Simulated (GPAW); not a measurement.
# A resonance of the P K edge of P (Cmce) against bond length

The cell was scaled uniformly, with the atoms at fixed fractional places, and the P K spectrum of atom 1 (2 P at 2.22 Å and 1 P at 2.24 Å (distorted pyramidal, site symmetry m) at V × 1) was computed each time (GPAW, PBE, excited-electron core hole (neutral cell), 8-atom cell with 5.5 Å between holes, 4×4×4 k points, dipole transitions, Gaussian full width 0.9 eV up to 4 eV, rising linearly to 3.5 eV at 25 eV). One of the maxima over 12 eV that can be followed through the series is drawn at random; its energy counts from each run's own zero, the lowest empty level, and is refined by a parabola through three grid points.

| volume | nearest distance R (Å) | maximum (eV) |
| --- | --- | --- |
| V × 0.91 | 2.156 | 17.48 |
| V × 1 | 2.225 | 16.34 |
| V × 1.03 | 2.247 | ? |
| V × 1.09 | 2.289 | 15.44 |

**Question.** A scattering resonance should follow E = a + b/R². Fit this to the given rows and predict the maximum at V × 1.03.

With x = 1/R²: 0.21513, 0.20199 and 0.19086 Å⁻², mean 0.20266; the mean of E is 16.420 eV. Σ(x − x̄)(E − Ē) = 0.02484 and Σ(x − x̄)² = 0.0002952, so b = 84.1 eV Å² and a = 16.420 − 84.1 × 0.20266 = -0.63 eV. The line passes the given rows within 0.02 eV. At R = 2.247 Å, x = 0.19806 and E = 16.03 eV. The run gives 16.01 eV: the interpolation misses by +0.02 eV, against a total move of 2.04 eV over the series. The offset a shouldn't be read as the rule's energy origin: the zero itself moves with volume. Over so small a range of R any smooth trend fits this form. The unit cell's mesh shows no gap over 0.35 eV. That is right for a metallic compound; for a small-gap or correlated insulator it would be the fault of the functional or of the assumed magnetic order, and the hole would be screened too well. The holes are only 5.5 Å apart, so the shape is probably not converged with cell size; no larger cell was run here.

Measured cost of this study's runs, whether or not they are used above (GPAW, PBE, P, cutoff 430 eV), all on 2 MPI ranks of Arm Neoverse V1, shared host:

| run | atoms | k-mesh | spectrum's k-mesh | empty bands | core hole | wall time |
| --- | --- | --- | --- | --- | --- | --- |
| SCF | 4 | 8×8×6 | – | – | – | 41 s |
| core-level spectrum | 8 | 3×3×3 | 4×4×4 | 94 | XCH | 2.9 min |
| core-level spectrum | 8 | 3×3×3 | 4×4×4 | 85 | XCH | 2.5 min |
| core-level spectrum | 8 | 3×3×3 | 4×4×4 | 96 | XCH | 2.9 min |
| core-level spectrum | 8 | 3×3×3 | 4×4×4 | 102 | XCH | 3.2 min |

[Hosts, paths, dates, database ids (printed as entryN), source tags and the programs' standing remarks are cut or masked in the printed files.]

[Lists of maxima count a maximum above −3 eV only where it reaches 4 % of the highest in the window and stands out from its surroundings by 2 % of it (1.5 % where it reaches 55 %); shoulders and weaker maxima are passed over, and of the rest the first, up to two pre-edge ones and the few strongest are named.]
